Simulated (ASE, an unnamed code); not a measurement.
**PH3O4 (P2_1/c) (192 atoms): geometry optimisation**

How does PH3O4 (P2_1/c) (192 atoms) relax, and what do bonds, charges and levels look like afterwards?

Calculated with the unnamed code; Kohn-Sham DFT, RPBE+D4, PAW (set soft_2), plane waves.

### 1. Starting point

The cell holds 192 atoms: 72 H, 24 P and 96 O. Cell: a = 11.514 Å, b = 14.493 Å, c = 11.574 Å, α = 90.0°, β = 95.3°, γ = 90.0°. It derives from PH3O4 (P2_1/c), repeated 2×3×1. PH3O4, space group P2_1/c, structure from the Crystallography Open Database, 2 x 3 x 1 conventional cells; every coordinate displaced by a Gaussian of 0.01 Å.

Before any run, some limits are plain. Sampling is at Γ alone, for a cell whose shortest periodic width is 11 Å.

### 2. Single point at the start

The forces at the start show how far the geometry lies from a minimum of this functional.

Contents of input.yaml:

```yaml
crystal:
  lattice:
    - [11.5144, 0.0, 0.0]
    - [0.0, 14.493, 0.0]
    - [-1.06387, 0.0, 11.525]
  atoms:
    - { symbol: H, position: [0.23535, 0.20485, 0.17465] }
    - { symbol: H, position: [0.26442, 0.03783, 0.32292] }
    - { symbol: H, position: [0.26544, 0.1295, 0.82328] }
    - { symbol: H, position: [0.23524, 0.29593, 0.67694] }
    - { symbol: H, position: [0.43439, 0.15546, 0.1697] }
    - { symbol: H, position: [0.06585, 0.32241, 0.33147] }
    - { symbol: H, position: [0.067, 0.17714, 0.83003] }
    - { symbol: H, position: [0.43548, 0.01155, 0.66974] }
    - { symbol: H, position: [0.13344, 0.31298, 0.04385] }
    - { symbol: H, position: [0.36667, 0.14643, 0.45608] }
    - { symbol: H, position: [0.3667, 0.0209, 0.95801] }
    - { symbol: H, position: [0.1335, 0.1869, 0.54204] }
    - { symbol: P, position: [0.10446, 0.10071, 0.14031] }
    - { symbol: P, position: [0.39491, 0.26647, 0.36035] }
    - { symbol: P, position: [0.39532, 0.23322, 0.85944] }
    - { symbol: P, position: [0.10469, 0.06526, 0.64073] }
    - { symbol: O, position: [0.14194, 0.05496, 0.25362] }
    - { symbol: O, position: [0.35953, 0.221, 0.2454] }
    - { symbol: O, position: [0.35825, 0.27692, 0.74931] }
    - { symbol: O, position: [0.14228, 0.11074, 0.75411] }
    - { symbol: O, position: [0.16192, 0.1962, 0.12742] }
    - { symbol: O, position: [0.33719, 0.02972, 0.37086] }
    - { symbol: O, position: [0.33812, 0.13569, 0.87112] }
    - { symbol: O, position: [0.16259, 0.30458, 0.62905] }
    - { symbol: O, position: [0.47242, 0.11373, 0.12018] }
    - { symbol: O, position: [0.02762, 0.28024, 0.38125] }
    - { symbol: O, position: [0.02885, 0.21977, 0.88095] }
    - { symbol: O, position: [0.47116, 0.05353, 0.61949] }
    - { symbol: O, position: [0.13726, 0.04374, 0.03351] }
    - { symbol: O, position: [0.36162, 0.21019, 0.46535] }
    - { symbol: O, position: [0.36128, 0.28782, 0.96517] }
    - { symbol: O, position: [0.13972, 0.12267, 0.53379] }
    [... 154 atom lines left out ...]
    - { symbol: O, position: [0.52978, 0.88549, 0.87928] }
    - { symbol: O, position: [0.97173, 0.72075, 0.61933] }
    - { symbol: O, position: [0.63747, 0.71153, 0.0341] }
    - { symbol: O, position: [0.86103, 0.87697, 0.46698] }
    - { symbol: O, position: [0.86317, 0.9566, 0.96571] }
    - { symbol: O, position: [0.63642, 0.78859, 0.53283] }
kpoints:
  mp_grid: { grid: [1, 1, 1] }
hamiltonian:
  xc: rpbe
  dispersion: d4
scf:
  occupations: { method: fixed }
output:
  forces: true
  stress: true
  populations: true
  dos:
    method: { smearing: { sigma: 0.08 } }
    de: 0.1
    projected: { site_lists: { H: [H], O: [O], P: [P] } }
  eigenvalues: true
```

Command:

```sh
> dft run input.yaml --threads 4 --pin off --max-ram 8192MiB --backend cpu --events-out ev --progress --plain --runs-dir out
```

Numbers of over 12 decimals in the logs are rounded to 6 here.

What it wrote:

```text
Engine: dft, aarch64-unknown-linux-gnu
Pseudopotentials: kind: paw
Pseudopotential: H, paw, valence charge 1, recommended cutoff 420 eV (normal), H.paw
Pseudopotential: P, paw, valence charge 5, recommended cutoff 420 eV (normal), P.paw
Pseudopotential: O, paw, valence charge 6, recommended cutoff 420 eV (normal), O.paw
[... 5 lines on functional and potentials left out ...]
Crystal: 192 atoms, lattice volume = 1923.271 Å³
Basis set: ecut = 420 eV, 37595 PW (Γ), exchange–correlation on 160×200×160 points (8 copies of the dense FFT grid, shifted against one another)
Bands: 576, of which v1, the nominal top of the filled ones, is band 384 counted from 1 (383 counted from 0)
Symmetry: 1 space group operations
Space group: P1 (ITA 1), of the structure as read, at distance tolerance 1.2e-4 Å
k-points: 1
[... 9 lines on functional and potentials left out ...]
Initial density: superposition of atomic densities (neutral atoms: chi_scale 0, normalization atom), corrected by the library's trained network
Initial wavefunctions: pseudopotential atomic-orbital guess
Functional: x = rpbe, c = pbe(β = 0.066725)
SCF iter   1: F=—  HF=-74091.904036 eV  |F-HF|=—  |Δ(HF+E_count)|=         —  Δρ=4.12e-3  dr2=2.16e-1  ethr=1.77e-3  ⟨swp⟩=5.0  Hψ=2242  notcnv=0  defer=188
preconditioner: auto → Resta (q_TF=auto, 2.341 Å⁻¹)  ε∞=2.6  [insulator: Δε(μ)=6.379 eV  Ē_g=18.545 eV  n_scr=408 (ndim 8)  ℏωp=23.5 eV  f_vac=0.183  ε∞_Penn≈2.6]
SCF iter   2: F=—  HF=-74091.750292 eV  |F-HF|=—  |Δ(HF+E_count)|=   1.54e-1  Δρ=1.99e-3  dr2=3.85e-2  ethr=2.81e-5  ⟨swp⟩=4.0  Hψ=1321  notcnv=0  defer=190
SCF iter   3: F=—  HF=-74091.720803 eV  |F-HF|=—  |Δ(HF+E_count)|=   2.95e-2  Δρ=6.72e-4  dr2=6.53e-3  ethr=5.02e-6  ⟨swp⟩=2.0  Hψ=622  notcnv=0  defer=190
SCF iter   4: F=—  HF=-74091.719725 eV  |F-HF|=—  |Δ(HF+E_count)|=   1.08e-3  Δρ=2.65e-4  dr2=9.70e-4  ethr=8.50e-7  ⟨swp⟩=3.0  Hψ=1088  notcnv=0  defer=190
SCF iter   5: F=—  HF=-74091.719734 eV  |F-HF|=—  |Δ(HF+E_count)|=   8.56e-6  Δρ=7.61e-5  dr2=8.20e-5  ethr=1.26e-7  ⟨swp⟩=3.0  Hψ=703  notcnv=0  defer=190
SCF iter   6: F=—  HF=-74091.718545 eV  |F-HF|=—  |Δ(HF+E_count)|=   1.19e-3  Δρ=3.88e-5  dr2=2.09e-5  ethr=1.07e-8  ⟨swp⟩=3.0  Hψ=795  notcnv=0  defer=190
SCF iter   7: F=—  HF=-74091.718545 eV  |F-HF|=—  |Δ(HF+E_count)|=   2.31e-7  Δρ=9.44e-6  dr2=1.26e-6  ethr=2.72e-9  ⟨swp⟩=3.0  Hψ=825  notcnv=0  defer=190
SCF iter   8: F=—  HF=-74091.718546 eV  |F-HF|=—  |Δ(HF+E_count)|=   1.42e-6  Δρ=4.04e-6  dr2=2.45e-7  ethr=1.63e-10  ⟨swp⟩=2.0  Hψ=771  notcnv=0  defer=190
SCF iter   9: F=-74091.718546 eV  HF=-74091.718546 eV  |F-HF|=1.09e-8  |Δ(HF+E_count)|=   5.48e-8  Δρ=9.08e-7  dr2=1.19e-8  ethr=1.30e-11  ⟨swp⟩=22.0  Hψ=5089  notcnv=0
SCF 1 converged in 9 iterations: F = -74091.718546 eV  dr2 = 1.19e-8
  greatest PAW one-centre occupation: 0.876 electrons in one spin orbital (limit 2), on the O atom at site 188 (counted from 0), in its partial waves of l = 0
SCF converged after 9 iterations
Free energy (F): -74091.718546 eV
Harris-Foulkes:  -74091.718546 eV  (|F-HF|=1.09e-8)
Internal energy: -74091.718546 eV  (E = F + TS)
E sigma→0 (E₀):  -74091.718546 eV
Fermi energy:    0.562154 eV
--- Per-component energies (eV) ---
  E_band       = -5286.984735
  E_kinetic    = 20058.263175
  E_local      = -53721.962422  (includes V_loc(G=0)·N_el)
  E_nonlocal   = 5402.317072
  E_hartree    = 19056.316620
  E_xc         = -9326.446212
  E_vxc        = -11443.834527  (∫ρ·V_xc dr)
  E_paw        = -29165.236168  (= ΣΔE_a)
  E_vpaw       = -3694.554973  (= ΣTr[D̂ρ^β])
  E_aug_tail   = 0.153310  (compensation charges beyond the density's cutoff)
  E_ewald      = -26356.435275
  E_disp       = -35.948920  (pairwise vdW)
  E_core_change = -2.739727  (= ΣΔE_core)
  E_smearing   = -0.000000  (= −TS)
  E_closure    = 0.000000  (closes the sum)
  Σ components = -74091.718546   (vs F -74091.718546, Δ=0.00e0)
--- Forces (eV/Å), atoms counted from 1 ---
  atom   1  H      1.36637453     0.31576417     0.89087030
  atom   2  H     -1.39046927     0.28202427    -0.95521608
  atom   3  H     -1.52593023    -0.45321170    -0.99309507
  atom   4  H      1.41471375    -0.42213936     0.93860966
  atom   5  H     -0.85786848     1.12565387     1.10294442
  atom   6  H      0.77505355     0.88979856    -0.84947331
  atom   7  H      0.29221145    -0.57720363    -0.58344442
  atom   8  H     -1.14456423    -1.35898822     1.32830956
  atom   9  H     -0.05528663    -2.13586946     0.14520066
  atom  10  H      0.07121199    -2.59042704    -0.21352840
  atom  11  H      0.09494139     2.54440846    -0.37011709
  atom  12  H     -0.14174634     2.01983769     0.24297097
  atom  13  P     -0.20930137    -0.69674363     0.27962574
  atom  14  P      0.64388660    -0.23606451    -1.39088142
[...]
atom 191  O     -0.44358737    -2.49597077     1.18149484
  atom 192  O      0.69961111    -1.38355268    -1.66459649
  max |Σ_I F_I| component: 1.93e-5 eV/Å
--- Stress (GPa, compression-positive) ---
        7.639338      -0.325693       0.445391
       -0.325693      10.677824       0.103575
        0.445390       0.103577       7.811682
  P = ⅓ Tr σ = 8.7096 GPa (87.096 kbar)
--- Band table (eV) ---
  k-point 0: bands = ["-20.5406", "-20.4593", "-20.4300", "-20.4220", [... 560 levels ...], "14.1357", "14.1735", "14.2417", "14.2780", "14.3282", "14.3370", "14.3770", "14.4668", "14.5278", "14.5612", "14.5661", "14.5867"]
--- Löwdin populations: 192 sites ---
  site symbol       q [e]
     0      H      0.5956
     1      H      0.5966
     2      H      0.5966
[...]
191      O      6.6978
  spilling = 0.016529 (of n_electrons = 768.000000)
```

The job ended after 59 s (4 threads of Arm Neoverse V2, shared host; peak memory 2.9 GiB; 3.8 min of CPU time).

In the SCF lines HF is the Harris–Foulkes energy and dr2 the Hartree energy of the density residual, in eV; the loop may stop once dr2 is under the threshold and the program's other checks hold. Hψ counts applications of the Hamiltonian.

The run gave:

- free energy: -74091.7185 eV
- free energy per atom: -385.8944 eV/atom
- SCF cycles: 9
- pressure: 8.71 GPa
- r.m.s. force component: 1.106 eV/Å
- longest force: 3.575 eV/Å
- Fermi energy: 0.5622 eV
- gap (highest filled to lowest empty level): 6.365 eV
- spilling of the projection: 0.01653

The r.m.s. force component of 1.1 eV/Å and the pressure of 8.7 GPa set the starting point.

Length of the force by element:

```
element  coordination  atoms  mean length of the force (eV/Å)  spread  least  most
      H           all     72                             1.93   0.692  0.632  3.57
      O           all     96                             1.76   0.705  0.340  3.58
      P           all     24                             1.44   0.551  0.701  2.60
```

### 3. Relaxation

With the cell held, the atoms are moved downhill towards a nearby minimum.

input.yaml, the sections that differ from step 2:

```yaml
output:
  forces: true
relax:
  f_tol: 0.05
  max_steps: 200
# crystal, kpoints, hamiltonian, scf: as in step 2
```

What it wrote:

```text
[...]
Crystal: 192 atoms, lattice volume = 1923.271 Å³
Basis set: ecut = 420 eV, 37595 PW (Γ), exchange–correlation on 160×200×160 points (8 copies of the dense FFT grid, shifted against one another)
Bands: 576, of which v1, the nominal top of the filled ones, is band 384 counted from 1 (383 counted from 0)
Symmetry: 1 space group operations
[...]
k-points: 1
[...]
SCF iter   1: F=—  HF=-74091.871674 eV  |F-HF|=—  |Δ(HF+E_count)|=         —  Δρ=4.11e-3  dr2=2.30e-1  ethr=1.77e-3  ⟨swp⟩=5.0  Hψ=2173  notcnv=0  defer=188
[...]
SCF iter   3: F=—  HF=-74091.720770 eV  |F-HF|=—  |Δ(HF+E_count)|=   2.90e-2  Δρ=7.27e-4  dr2=8.51e-3  ethr=4.80e-6  ⟨swp⟩=2.0  Hψ=634  notcnv=0  defer=118
automatic band count: iteration 3 solves 504 bands in place of 576: the levels show a gap, and the empty bands left out lie too high to hold charge; the band table lists the bands solved (type scf.n_extra_bands for more)
SCF iter   4: F=—  HF=-74091.718352 eV  |F-HF|=—  |Δ(HF+E_count)|=   2.42e-3  Δρ=1.84e-4  dr2=4.30e-4  ethr=1.11e-6  ⟨swp⟩=4.0  Hψ=1017  notcnv=0  defer=118
[...]
SCF iter   6: F=-74091.718530 eV  HF=-74091.718546 eV  |F-HF|=1.59e-5  |Δ(HF+E_count)|=   4.81e-5  Δρ=4.31e-5  dr2=2.78e-5  ethr=8.14e-9  ⟨swp⟩=5.0  Hψ=1568  notcnv=0
SCF 1 converged in 6 iterations: F = -74091.718530 eV  dr2 = 2.78e-5
[...]
relax step   1: F+E_penalty+E_count = -74091.71853014 eV  Δ(F+E_penalty+E_count) = +0.000e0 eV  max|allowed force component| = 3.554e0 eV/Å  Δτ_max = 0.0000 Å  (6 SCF iters, dr2 threshold 6.25e-5 eV, accepted)
[...]
relax step   2: F+E_penalty+E_count = -74095.85879616 eV  Δ(F+E_penalty+E_count) = -4.140e0 eV  max|allowed force component| = 1.753e0 eV/Å  Δτ_max = 0.0981 Å  (6 SCF iters, dr2 threshold 1.00e-4 eV, accepted)
[...]
relax step   3: F+E_penalty+E_count = -74097.12204813 eV  Δ(F+E_penalty+E_count) = -1.263e0 eV  max|allowed force component| = 2.715e-1 eV/Å  Δτ_max = 0.2000 Å  (7 SCF iters, dr2 threshold 1.00e-4 eV, accepted)
[...]
relax step   4: F+E_penalty+E_count = -74097.27020058 eV  Δ(F+E_penalty+E_count) = -1.482e-1 eV  max|allowed force component| = 1.148e-1 eV/Å  Δτ_max = 0.1086 Å  (8 SCF iters, dr2 threshold 4.61e-6 eV, accepted)
[...]
relax step   5: F+E_penalty+E_count = -74097.29015647 eV  Δ(F+E_penalty+E_count) = -1.996e-2 eV  max|allowed force component| = 4.313e-2 eV/Å  Δτ_max = 0.0556 Å  (8 SCF iters, accepted)
SCF converged after 8 iterations
Free energy (F): -74097.290156 eV
[...]
Internal energy: -74097.290156 eV  (E = F + TS)
E sigma→0 (E₀):  -74097.290156 eV
Fermi energy:    0.540623 eV
[...]
--- Forces (eV/Å), atoms counted from 1 ---
  atom   1  H     -0.00173673     0.00513201     0.00244058
  atom   2  H      0.00106791    -0.00257337    -0.00660925
  atom   3  H      0.00594951    -0.00032279     0.00024286
  atom   4  H      0.00021270    -0.00742609     0.00196776
  atom   5  H      0.00862189     0.00125440     0.00214531
  atom   6  H     -0.00989102     0.00581048    -0.00741424
  atom   7  H     -0.00645651     0.00435999     0.00526629
  atom   8  H      0.00311971    -0.00880971     0.00919084
  atom   9  H     -0.00320489     0.00390763     0.00126140
  atom  10  H      0.00464791    -0.00852784    -0.00504233
  atom  11  H      0.00178974    -0.00478964     0.00356808
  atom  12  H     -0.00117118     0.00711415     0.00346322
  atom  13  P     -0.00755525     0.01600544    -0.01836666
  atom  14  P     -0.01210962     0.01539484     0.00146589
[...]
atom 191  O      0.00572160    -0.00729409     0.00104287
  atom 192  O      0.00989506    -0.00475741    -0.00727538
  max |Σ_I F_I| component: 6.93e-5 eV/Å
--- Relaxed structure (5 steps of the walk, 5 accepted, 0 SCFs on fresh bases) ---
  F+E_penalty+E_count = -74097.29015647 eV   max|allowed force component| = 4.313e-2 eV/Å
  atoms:
    - { symbol: H, position: [0.236948, 0.213916, 0.177749] }
    - { symbol: H, position: [0.262496, 0.047294, 0.322215] }
    - { symbol: H, position: [0.262718, 0.119407, 0.822195] }
    - { symbol: H, position: [0.237487, 0.286012, 0.677859] }
[...]
- { symbol: O, position: [0.639602, 0.785858, 0.535384] }
```

Run time: 2.1 min. Hardware: 4 threads; peak memory 2.6 GiB; 8.2 min of CPU time.

The steps of the relaxation:

```
step  energy less that of the first step (eV)  largest force component (eV/Å)
   1                                   0.0000                          3.5542
   2                                  -4.1403                          1.7526
   3                                  -5.4035                          0.2715
   4                                  -5.5517                          0.1148
   5                                  -5.5716                          0.0431
```

The atoms that moved most (Å):

```
atom      dx      dy      dz  length
H162  -0.023   0.161   0.010   0.163
 H66  -0.023   0.159   0.006   0.161
 H34  -0.030   0.153  -0.008   0.156
 H33   0.016   0.154   0.003   0.155
 H68   0.013  -0.152   0.026   0.155
H164   0.044  -0.147   0.013   0.154
  H3  -0.030  -0.146  -0.012   0.150
H161   0.010   0.148   0.020   0.150
```

The relaxation changed the energy by -29.0 meV/atom, and atoms moved by 0.10 Å r.m.s., 0.16 Å at most.

### 4. Distances and neighbours after relaxation

Density 2.03 g/cm³, 10.02 Å³ an atom.

Pair distribution functions g(r), in bins of 0.2 Å:

```
r (Å)  total   O-O   O-H    O-P   H-H   H-P   P-P
 0.90   1.05  0.00  2.79   0.00  0.00  0.00  0.00
 1.10   1.90  0.00  5.05   0.00  0.00  0.00  0.00
 1.30   0.00  0.00  0.00   0.00  0.00  0.00  0.00
 1.50   2.49  0.00  2.28  13.05  0.00  0.00  0.00
 1.70   0.00  0.00  0.00   0.00  0.00  0.00  0.00
 1.90   0.30  0.00  0.80   0.00  0.00  0.00  0.00
 2.10   0.21  0.00  0.00   0.00  0.00  2.25  0.00
 2.30   0.77  0.00  0.00   0.00  2.60  4.29  0.00
 2.50   1.23  4.93  0.00   0.00  0.00  0.00  0.00
 2.70   0.94  0.52  1.47   0.00  0.00  2.81  0.00
 2.90   0.53  0.00  0.95   0.00  1.23  0.00  0.00
 3.10   1.39  1.41  2.48   0.00  0.70  0.00  0.00
 3.30   0.94  1.28  0.72   0.00  1.81  1.02  0.00
 3.50   1.14  0.81  1.45   1.96  1.11  0.00  0.00
 3.70   1.08  0.52  0.68   1.74  1.81  2.39  0.00
 3.90   1.27  1.48  1.35   0.83  1.10  1.42  0.00
 4.10   0.85  0.70  1.00   0.64  1.10  0.64  0.00
 4.30   1.36  0.72  1.25   3.45  1.09  0.58  5.16
 4.50   0.92  0.73  0.61   1.97  0.84  1.56  0.00
 4.70   0.81  0.95  0.83   0.10  0.52  1.42  2.92
 4.90   1.16  1.80  0.93   0.57  1.02  0.89  4.05
 5.10   0.69  0.92  0.66   0.30  0.94  0.40  0.00
 5.30   0.96  0.90  1.04   0.86  0.83  1.13  1.17
 5.50   0.88  1.37  1.07   0.53  0.30  0.35  0.00
 5.70   1.10  0.87  1.03   1.24  1.94  0.34  2.48
 5.90   1.05  1.28  1.10   1.14  0.41  0.91  2.27
 6.10   1.01  0.52  1.06   1.16  1.48  1.42  0.00
 6.30   0.95  0.69  0.87   1.53  1.14  1.07  0.00
```

[end of part 1 of 2]

[Logs are printed without paths, hosts, clocks, repeated set-up lines and the standing remarks that a program may print on its own settings, such as how far it seeks lower states.]

[Hosts, paths, dates, database ids (printed as entryN), source tags and the programs' standing remarks are cut or masked in the printed files.]
